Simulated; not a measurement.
# Charge state +1 of Rb_Sr in SrO (Fm-3m), part 2 of 2

One charge state (+1) of a substitutional impurity in SrO (Fm-3m), run in a cell of 54 host atoms with 1 Sr taken out and 1 Rb put in.

Plane-wave PAW DFT, r2SCAN; relaxation and single points of a defect supercell at fixed charge in a uniform background.

So far: The structure; Relaxation, r2SCAN.

## 3. Single point

Level of this step: plane-wave PAW DFT, r2SCAN; single point of a charged defect supercell on the structure relaxed with r2SCAN; PAW set soft_1.

Defect states can disperse in a cell of this size, so the energy is taken again at a 2×2×2 shifted mesh, on the relaxed structure. This run also reports how far each state near the gap is spread, and the spin density at the nuclei.

The sampling is now a 2×2×2 shifted mesh.

qp1_M2.point/input.yaml reads:

```yaml
crystal:
  checkpoint: "../qp1_M2.relax.run"
  host: checkpoint
total_charge: 1
basis:
  ecutwfc: 500
  xc_grid: 2
hamiltonian:
  xc: r2scan
  pseudopotentials: { kind: paw, paw: { folder: soft_1 } }
kpoints:
  mp_grid: { grid: [2, 2, 2], shift: [0.5, 0.5, 0.5] }
magnetization:
  spin_polarized: true
  initial_magnetization: 2
  spin_locking: { lock_magnetization: hard }
scf:
  occupations: { method: fermi_dirac, width: 0.01 }
  max_iter: 60
output:
  forces: true
  eigenvalues: true
  charged_corrections:
    epsilon: 3.86
    static_epsilon: 21.43
    defect_position: [0.5, 0.5, 0.5]
  eigenstates: { localisation: true }
  populations: true
  efg: {}
  band_densities: [{ bands: [v1, v1] }, { bands: [c1, c1] }]
  write_density: true
  write_potential: true
  volumetric_format: npy
  elf: true
checkpoint:
  read: "../qp1_M2.relax.run"
  write: "../qp1_M2.point.run"
  compress: false
  write_wavefunctions: false
  write_every: 100000
```

Run with:

```console
dft run input.yaml --threads 4 --pin off --max-ram 15073MiB --backend cpu --events-out ev --progress --plain --runs-dir out
```

Numbers of over 12 decimals in the logs are rounded to 6 here.

What it wrote:

```text
[...]
crystal.checkpoint: the structure is that of <dir>, a `relax` run, at its step 5: its result, under r2scan at a charge of 1 e; 54 atoms read, 0 with a starting moment; crystal.structure_sha256 for this input is
Rb, Sr: output.efg is read without spin–orbit coupling, which moves field gradients at and beside such atoms by some per cent and up to a factor of two; PAW files take it under magnetization.noncollinear and magnetization.spin_orbit
[...]
Crystal: 54 atoms, lattice volume = 927.516 Å³
Basis set: ecut = 500 eV, 23505 PW (Γ), exchange–correlation on 160×160×160 points (8 copies of the dense FFT grid, shifted against one another)
Bands: 270, of which v1, the nominal top of the filled ones, is band 215 counted from 1 (214 counted from 0)
Symmetry: 1 space group operations
[...]
k-points: 4 of 8 (time reversal used)
[...]
Stability of the state it starts from, as read at its close in the collinear treatment: not read, because the mixer in use, unlike msr1, does not test its closes by its own steps (another_mixer); its run was given moments
Starting moments: Σ|m| = 2 μB on 54 of 54 sites; this step starts from the density that it was given
[...]
SCF iter   1: F=—  HF=-111156.119228 eV  |F-HF|=—  |Δ(HF+E_count)|=         —  Δρ=1.89e-3 (↑2.36e-4 ↓1.89e-3)  dr2=4.26e-2  dr2_τ=5.99e-4  dr2_m=7.68e-3  M=2.000 μB ∫|m|=2.365 μB  β_m=1.20  ethr=9.68e-6  ⟨swp⟩=11.8  Hψ=20348  notcnv=0  defer=18
[...]
spin=Collinear: Kerker preconditioning applied to the charge; magnetization (m = ρ↑ − ρ↓) channel mixes plain (no charge-response kernel on spin).
SCF iter   2: F=—  HF=-111156.119580 eV  |F-HF|=—  |Δ(HF+E_count)|=   3.52e-4  Δρ=1.14e-3 (↑5.94e-4 ↓1.14e-3)  dr2=2.51e-2  dr2_τ=1.88e-4  dr2_m=1.45e-3  M=2.000 μB ∫|m|=2.355 μB  β_m=1.20  ethr=9.68e-6  ⟨swp⟩=2.2  Hψ=4128  notcnv=0  defer=241  κ⁻¹=1.0e0(r=1)
[...]
SCF iter  18: F=-111156.121928 eV  HF=-111156.121928 eV  |F-HF|=1.94e-9  |Δ(HF+E_count)|=   6.46e-9  Δρ=8.57e-7 (↑4.29e-7 ↓8.57e-7)  dr2=1.06e-8  dr2_τ=1.60e-10  dr2_m=1.09e-9  M=2.000 μB ∫|m|=2.343 μB  ethr=6.61e-12  ⟨swp⟩=8.0  Hψ=11521  notcnv=0
SCF 1 converged in 18 iterations: F = -111156.121928 eV  dr2 = 1.06e-8
[...]
this state was not tested for a lower state beside it, because the mixer in use, unlike msr1, does not test its closes by its own steps (another_mixer; see scf.mixing.algorithm and scf.lower_state_search)
SCF converged after 18 iterations
Magnetization: 2.0000 μB (216.0000 up, 214.0000 down)
Absolute magnetization: 2.3395 μB (∫|ρ↑−ρ↓|, with the PAW one-centre terms)
[...]
Per-site moments (μB) at R_I (Å): [(-0.000588897, 1.065119), (0.201252, 1.058480), (-0.000588485, 1.064723), [... 51 left out ...]
Free energy (F): -111156.121928 eV
[...]
Internal energy: -111156.106002 eV  (E = F + TS)
E sigma→0 (E₀):  -111156.113965 eV
Entropy (-TS):   -0.015926 eV (-0.295 meV/atom)
Fermi energy:    7.368521 (↑ 9.445617, ↓ 7.368521) eV
[...]
--- Forces (eV/Å), atoms counted from 1 ---
  atom   1  Sr    -0.03972329    -0.04078941    -0.03955678
  atom   2  O      0.00140898     0.00288123     0.00249324
  [... 24 atoms left out ...]
  atom  27  Rb     0.00117555     0.00259142    -0.00304493
  [... 2 atoms left out ...]
  atom  30  O     -0.00147289    -0.00833032     0.02913361
  atom  31  Sr     0.00176683    -0.01729289     0.02011034
  [... 1 atom left out ...]
  atom  33  Sr     0.01381021     0.00672908     0.01172846
  atom  34  O      0.00050235     0.03397770    -0.01025404
  [... 1 atom left out ...]
  atom  36  O     -0.03100786     0.00272168     0.00397046
  [... 8 atoms left out ...]
  atom  45  Sr     0.00519236     0.01301690     0.01222194
  atom  46  O      0.03328335    -0.00130784    -0.00609948
  [... 1 atom left out ...]
  atom  48  O      0.00303651    -0.03487391     0.00696956
  [... 3 atoms left out ...]
  atom  52  O      0.00346593     0.00851301    -0.03354118
  [... 2 atoms left out ...]
  max |Σ_I F_I| component: 4.28e-3 eV/Å
--- PAW observables at the nuclei: V_zz in 10²¹ V/m², potentials from the cell's mean, atoms counted from 1 ---
  [... 52 lines on atoms farther from the defect left out ...]
  atom  27  Rb V_zz =    -0.999584   η = 0.2040   by run symmetry: allowed
            electrostatic potential = -5309.288528 V   contact ρ = 373108.469477 e/Å³   contact ρ_s (e/Å³): all electrons -0.388970, valence -0.454109
  [... 4 lines on atoms farther from the defect left out ...]
  atom  30  O  V_zz =    +3.855899   η = 0.0726   by run symmetry: allowed
[...]
atom  31  Sr V_zz =    +2.216351   η = 0.4959   by run symmetry: allowed
[...]
atom  33  Sr V_zz =    +2.305722   η = 0.3471   by run symmetry: allowed
[...]
atom  34  O  V_zz =    +3.853901   η = 0.0725   by run symmetry: allowed
[...]
atom  36  O  V_zz =    +3.979656   η = 0.0686   by run symmetry: allowed
[...]
atom  45  Sr V_zz =    +2.294571   η = 0.3417   by run symmetry: allowed
[...]
atom  46  O  V_zz =    +3.960302   η = 0.0691   by run symmetry: allowed
[...]
atom  48  O  V_zz =    +3.882564   η = 0.0721   by run symmetry: allowed
[...]
atom  52  O  V_zz =    +3.891839   η = 0.0716   by run symmetry: allowed
[...]
--- Charged-cell corrections in eV (Makov–Payne, q = +1.000 e, ε = 3.860 of the electrons, 21.430 with the ions) ---
[...]
E_corr1          = +0.552417  (monopole, q²α_M/2εL)
  F Makov-Payne    = n/a  (the rows are of the electrons' constant alone; dft place-levels tells what screens the charge)
[...]
--- Band table (eV; the first three rows and the last of 8) ---
[...]
[... further k-points left out ...]
--- Löwdin populations: 54 sites ---
  site symbol       q [e]    m [muB]
     0     Sr      8.3285    -0.0012
     1      O      7.2760     0.2110
  [... 24 atoms left out ...]
    26     Rb      8.2164     0.0084
  [... 2 atoms left out ...]
    29      O      7.2680     0.2115
    30     Sr      8.3199    -0.0027
  [... 1 atom left out ...]
    32     Sr      8.3199    -0.0028
    33      O      7.2678     0.2118
  [... 1 atom left out ...]
    35      O      7.2656     0.2156
  [... 8 atoms left out ...]
    44     Sr      8.3200    -0.0028
    45      O      7.2658     0.2153
  [... 1 atom left out ...]
    47      O      7.2674     0.2126
  [... 3 atoms left out ...]
    51      O      7.2671     0.2130
  [... 2 atoms left out ...]
  spilling = 0.017223 (of n_electrons = 430.000000)
--- Band densities, each state counted as filled ---
  window                                       electrons  max residual (eV)  cut levels
  bands: [v1, v1]                    1.000000 + 1.000000             2.0e-6           5
  bands: [c1, c1]                    1.000000 + 1.000000             2.0e-6           2
```

Run time: 7.1 min. Hardware: 4 threads of Arm Neoverse V1, shared host; peak memory 6.4 GiB; 26 min of CPU time.

Reading the cycles: dr2 is the Hartree energy of the density residual (eV), the measure of convergence; HF is the Harris–Foulkes estimate of the energy, which meets the free energy F at convergence.

Under r2SCAN at a 2×2×2 shifted mesh the largest force component on this structure is 0.04 eV/Å.

States next to the filling edge at the first k-point, on the run's own zero (eigenstates.tsv). The participation number counts the atoms that a state is spread over, of 54; bands count from 0.

| spin | band | energy (eV) | occupation | participation | largest share on | share |
| --- | --- | --- | --- | --- | --- | --- |
| down | 208 | 7.284 | 1.00 | 19.0 | O54 | 0.10 |
| down | 209 | 7.284 | 1.00 | 19.0 | O54 | 0.10 |
| down | 210 | 7.296 | 1.00 | 25.6 | O32 | 0.05 |
| down | 211 | 7.364 | 0.61 | 24.3 | O28 | 0.06 |
| down | 212 | 7.364 | 0.60 | 23.6 | O36 | 0.06 |
| down | 213 | 7.366 | 0.57 | 13.3 | O52 | 0.11 |
| down | 214 | 7.427 | 0.00 | 12.9 | O36 | 0.14 |
| down | 215 | 7.427 | 0.00 | 13.0 | O52 | 0.16 |
| down | 216 | 11.798 | 0.00 | 48.3 | Sr1 | 0.03 |
| down | 217 | 11.855 | 0.00 | 49.0 | Sr23 | 0.03 |
| down | 218 | 11.856 | 0.00 | 49.0 | Sr19 | 0.03 |
| up | 210 | 7.221 | 1.00 | 17.1 | O54 | 0.11 |
| up | 211 | 7.221 | 1.00 | 17.1 | O54 | 0.11 |
| up | 212 | 7.226 | 1.00 | 17.6 | O10 | 0.08 |
| up | 213 | 7.231 | 1.00 | 21.8 | O18 | 0.07 |
| up | 214 | 7.311 | 1.00 | 21.6 | O28 | 0.07 |
| up | 215 | 7.311 | 1.00 | 21.6 | O28 | 0.07 |
| up | 216 | 11.798 | 0.00 | 48.3 | Sr1 | 0.03 |
| up | 217 | 11.855 | 0.00 | 49.0 | Sr23 | 0.03 |
| up | 218 | 11.856 | 0.00 | 49.0 | Sr19 | 0.03 |
| up | 219 | 12.332 | 0.00 | 48.9 | Sr37 | 0.03 |
| up | 220 | 12.333 | 0.00 | 48.9 | Sr9 | 0.03 |

Löwdin populations of the atoms near the centre, and their excess over far atoms of the same element, which can also hold differences between inequivalent host sites (the log counts sites from 0):

| atom | distance from the centre (Å) | electrons | excess |
| --- | --- | --- | --- |
| Rb27 | 0.01 | 8.216 | - |
| O52 | 2.74 | 7.267 | -0.079 |
| O36 | 2.74 | 7.266 | -0.080 |
| O48 | 2.75 | 7.267 | -0.078 |
| O34 | 2.75 | 7.268 | -0.078 |
| O46 | 2.75 | 7.266 | -0.080 |
| O30 | 2.75 | 7.268 | -0.078 |
| Sr33 | 3.65 | 8.320 | -0.005 |

The largest moments in the atoms' spheres: O2 0.20, O36 0.20, O46 0.20, O52 0.20, O48 0.20, O34 0.19 μB.

Contact couplings A = (2/3) μ0 ge μB gN μN ρs / (2S h), for each element's most abundant magnetic isotope:

| atom | isotope | distance from the centre (Å) | contact spin density (e/Å³) | A (MHz) |
| --- | --- | --- | --- | --- |
| Rb27 | 85Rb | 0.01 | -0.389 | -12.5 |
| O2 | 17O | 7.73 | 0.185 | -8.3 |
| O36 | 17O | 2.74 | 0.173 | -7.8 |
| O46 | 17O | 2.75 | 0.173 | -7.8 |
| O52 | 17O | 2.74 | 0.171 | -7.7 |
| O48 | 17O | 2.75 | 0.171 | -7.7 |
| O34 | 17O | 2.75 | 0.170 | -7.6 |
| O30 | 17O | 2.75 | 0.170 | -7.6 |
| Sr17 | 87Sr | 5.17 | -0.137 | 2.0 |
| Sr49 | 87Sr | 5.17 | -0.137 | 2.0 |

Spin density in the ac plane at fractional y = 0.500, through the centre, with atoms of Sr and Rb within 0.45 Å of it.

Values in units of 1e-3 e/Å³, 13 rows by 16 columns, each cell a mean:
```
-0.2 -0.3 -0.2 -0.2 -0.1 -0.1 -0.2 -0.3 -0.4 -0.1 -0.1 -0.1 -0.1 -0.2 -0.1 -0.2
-0.2 -0.4 -0.4 -0.3 -0.2 -0.2 -0.2 -0.2 -0.3 -0.2 -0.1 -0.1  0.0 -0.1 -0.1 -0.2
-0.2 -0.2 -0.3 -0.4 -0.2 -0.5 -0.4 -0.4 -0.4 -0.2 -0.2 -0.1 -0.1 -0.1  0.0 -0.1
-0.1 -0.1 -0.2 -0.2 -0.2 -0.3 -0.2 -0.4 -0.5 -0.3 -0.2 -0.1 -0.1 -0.1 -0.1 -0.1
-0.1 -0.1 -0.3 -0.5 -0.2 -0.5 -0.4 -0.4 -0.6 -0.2 -0.3 -0.2 -0.1 -0.2 -0.1 -0.1
-0.2 -0.2 -0.2 -0.4 -0.3 -0.5  2.5  8.9  3.7 -0.3 -0.3 -0.4 -0.2 -0.3 -0.2 -0.2
-0.4 -0.4 -0.3 -0.5 -0.4 -0.6  0.8  7.3  7.6  4.3 -0.7 -0.5 -0.5 -0.3 -0.3 -0.4
-0.1 -0.1 -0.2 -0.2 -0.3 -0.3 -0.3  0.7  5.5  3.5 -0.4 -0.2 -0.4 -0.3 -0.2 -0.2
-0.1 -0.1 -0.2 -0.1 -0.2 -0.4 -0.3 -0.5 -0.7 -0.4 -0.5 -0.2 -0.4 -0.4 -0.2 -0.1
-0.1 -0.1 -0.1 -0.1 -0.1 -0.1 -0.2 -0.4 -0.5 -0.3 -0.3 -0.2 -0.1 -0.3 -0.2 -0.1
-0.2 -0.1  0.0 -0.1 -0.1 -0.2 -0.2 -0.3 -0.4 -0.3 -0.4 -0.3 -0.3 -0.4 -0.3 -0.2
-0.1 -0.1 -0.1  0.0 -0.1 -0.1 -0.1 -0.4 -0.3 -0.2 -0.2 -0.2 -0.2 -0.3 -0.5 -0.2
-0.2 -0.1 -0.2 -0.1 -0.1 -0.1 -0.1 -0.3 -0.4 -0.2 -0.1 -0.1 -0.1 -0.2 -0.2 -0.2
```
Columns run along a (10.9 Å), rows up along c (10.9 Å). Atoms in or near the plane, at fractional coordinates: Sr at (0.17, 0.17), Sr at (0.17, 0.50), Sr at (0.17, 0.83), Sr at (0.50, 0.17), Rb at (0.50, 0.50), Sr at (0.50, 0.83), Sr at (0.83, 0.17), Sr at (0.83, 0.50), Sr at (0.83, 0.83).

Electrostatic potential energy in the ac plane at fractional y = 0.500, through the centre, with atoms of Sr and Rb within 0.45 Å of it. With pseudopotentials it is smooth inside the atoms' cores, unlike the true potential.

Values in eV, 13 rows by 16 columns, each cell a mean:
```
   8    2    2    9   11   10    4    0    7   11   11    7    1    4   10   11
   7  -27 -100  -36    7    9   -5  -87  -66    2   10    3  -57  -89  -11    9
  10   -3  -82  -87   -3    9    5  -50 -108  -21    8    9  -21 -104  -54    4
  11   11    5   -3    4   10   11    7   -2    1    8   11    9    1   -2    6
   9    7    8   10   10   10    9    8    9   10   10    9    7    8   10   11
   7  -18  -54   -9    9   10   -1  -45  -22    8   10    3  -35  -44    2   10
   9  -15 -119  -92   -1   10    3  -78 -118  -14    9    6  -44 -133  -52    6
  11    9   -9  -25    0    9   10    2  -22   -5    9   11    6  -19  -18    5
  10   10    9    9    9   10   10    9    9   10   10   10    9    9    9   10
   7   -6  -16    4   11   10    0  -17   -2    9   10    4  -12   -9    8   11
   8  -24 -127  -69    3   10   -3 -102 -104   -7    9    5  -60 -127  -33    8
  10    5  -39  -59   -3   10    9  -19  -69  -17    8   10   -3  -60  -41    4
  11   11    9    6    7   10   11   10    6    6    9   11   10    7    5    8
```
Columns run along a (10.9 Å; values clipped at the 3rd and 97th percentile), rows up along c (10.9 Å). Atoms in or near the plane, at fractional coordinates: Sr at (0.17, 0.17), Sr at (0.17, 0.50), Sr at (0.17, 0.83), Sr at (0.50, 0.17), Rb at (0.50, 0.50), Sr at (0.50, 0.83), Sr at (0.83, 0.17), Sr at (0.83, 0.50), Sr at (0.83, 0.83).

ELF in the ac plane at fractional y = 0.500, through the centre, with atoms of Sr and Rb within 0.45 Å of it. It is the smooth field of the valence electrons, not physical close to the nuclei.

Values, 13 rows by 16 columns, each cell a mean:
```
0.07 0.37 0.35 0.10 0.12 0.06 0.27 0.41 0.17 0.10 0.08 0.15 0.41 0.26 0.08 0.12
0.14 0.77 0.59 0.65 0.16 0.05 0.59 0.68 0.65 0.33 0.05 0.34 0.78 0.60 0.53 0.08
0.05 0.42 0.61 0.69 0.54 0.04 0.22 0.68 0.57 0.74 0.10 0.10 0.61 0.53 0.79 0.28
0.10 0.10 0.24 0.49 0.32 0.04 0.06 0.15 0.45 0.42 0.07 0.13 0.10 0.35 0.49 0.16
0.05 0.16 0.12 0.04 0.05 0.04 0.22 0.26 0.08 0.05 0.04 0.07 0.17 0.08 0.07 0.09
0.15 0.76 0.73 0.49 0.08 0.10 0.72 0.78 0.70 0.24 0.04 0.35 0.80 0.69 0.31 0.09
0.06 0.60 0.46 0.65 0.46 0.04 0.51 0.62 0.42 0.75 0.13 0.18 0.73 0.36 0.75 0.21
0.09 0.13 0.49 0.72 0.47 0.05 0.08 0.46 0.76 0.77 0.21 0.05 0.21 0.60 0.72 0.26
0.05 0.08 0.04 0.07 0.07 0.04 0.05 0.04 0.09 0.13 0.04 0.04 0.06 0.04 0.08 0.06
0.11 0.61 0.61 0.26 0.11 0.07 0.45 0.67 0.41 0.07 0.05 0.28 0.68 0.52 0.15 0.11
0.10 0.72 0.45 0.67 0.29 0.04 0.52 0.62 0.53 0.52 0.04 0.27 0.76 0.41 0.68 0.12
0.07 0.23 0.66 0.76 0.56 0.06 0.12 0.57 0.71 0.75 0.12 0.08 0.40 0.69 0.80 0.31
0.08 0.10 0.08 0.22 0.14 0.05 0.11 0.06 0.18 0.20 0.05 0.10 0.07 0.13 0.24 0.08
```
Columns run along a (10.9 Å), rows up along c (10.9 Å). Atoms in or near the plane, at fractional coordinates: Sr at (0.17, 0.17), Sr at (0.17, 0.50), Sr at (0.17, 0.83), Sr at (0.50, 0.17), Rb at (0.50, 0.50), Sr at (0.50, 0.83), Sr at (0.83, 0.17), Sr at (0.83, 0.50), Sr at (0.83, 0.83).

From the caveats of place-levels on the r2SCAN run of this state at a 2×2×2 shifted mesh, each cut to its opening words:

- charge +1 (2 μB): it parts from the run at its places by a charge that spreads by about 3.1 Å along one vector (1.5 Å or more is wide), by its potential at epsilon 3.86, taken [...]
- charge +1 (2 μB): a band-filling correction moves a carrier to the host's band edge, which changes its energy by -0.098 eV
- charge +1 (2 μB): its alignment with the host at atomic sites is doubtful: the cell is too small to show whether the defect's potential has decayed: take a larger one
- charge +1 (2 μB): flagged: stability check not made

## 4. What came out

```
charge                                                                 : +1
total moment                                                           : 2.00 μB, locked in the input
energy gained in the first finished relaxation of this state as set up : 1.01 eV, from the randomly displaced start
largest displacement from the ideal sites                              : 0.17 Å
neighbours of Rb27                                                     : O 2.75, O 2.75, O 2.75, O 2.75, O 2.75, O 2.75 Å
move of Rb27 off its site                                              : 0.00 Å
states at the filling edge                                             : filled in part
largest moment in an atom's sphere                                     : 0.20 μB on O2; 6 others come within a tenth of that
```

**Reading.** At charge +1 the cell relaxes by 1.01 eV from its start (a figure that depends in part on that start) in its first finished relaxation; after the last one (r2SCAN) atoms stand up to 0.17 Å from the ideal sites. place-levels (r2SCAN) holds charge +1 at 2 μB (lowest) and 0 μB (0.06 eV over the lowest), and puts (+1/0) at 0.00 eV (with band filling) above the valence top, with a gap of 3.80 eV. The energy fell by 1.005 eV from the randomly displaced start; against the sites as typed, O52 ends farthest off, by 0.17 Å, once the mean shift is taken out. Against a neutral run at the same places, place-levels reads the difference in charge as wide (3.08 Å where it is widest against the cell, wide from 1.55 Å); the carrier so read can be that of either run. Under r2SCAN at a 2×2×2 shifted mesh, some levels at the filling edge are filled in part, under a smearing of 0.01 eV. Under r2SCAN at a 2×2×2 shifted mesh, the place-levels run that reads this state adds a band-filling term of -0.10 eV, which it does where it finds carriers beyond a band edge of the host. Under r2SCAN the spin or a carrier reads as spread out; as far as it is, those hyperfine couplings shrink as the cell grows and aren't those of a centre alone. Keep in mind: r2SCAN makes the gap too small and tends to spread out bound carriers.

[Logs are printed without paths, hosts, clocks, repeated set-up lines and the standing remarks that a program may print on its own settings, such as how far it seeks lower states.]

[Hosts, paths, dates, database ids (printed as entryN), source tags and the programs' standing remarks are cut or masked in the printed files.]

[A defect's name tells the site on which it was built; relaxed atoms can leave that site.]

[For some hosts the program warned that the k-mesh of the response run may be too coarse for force constants and the static dielectric constant; such warnings are not shown here.]
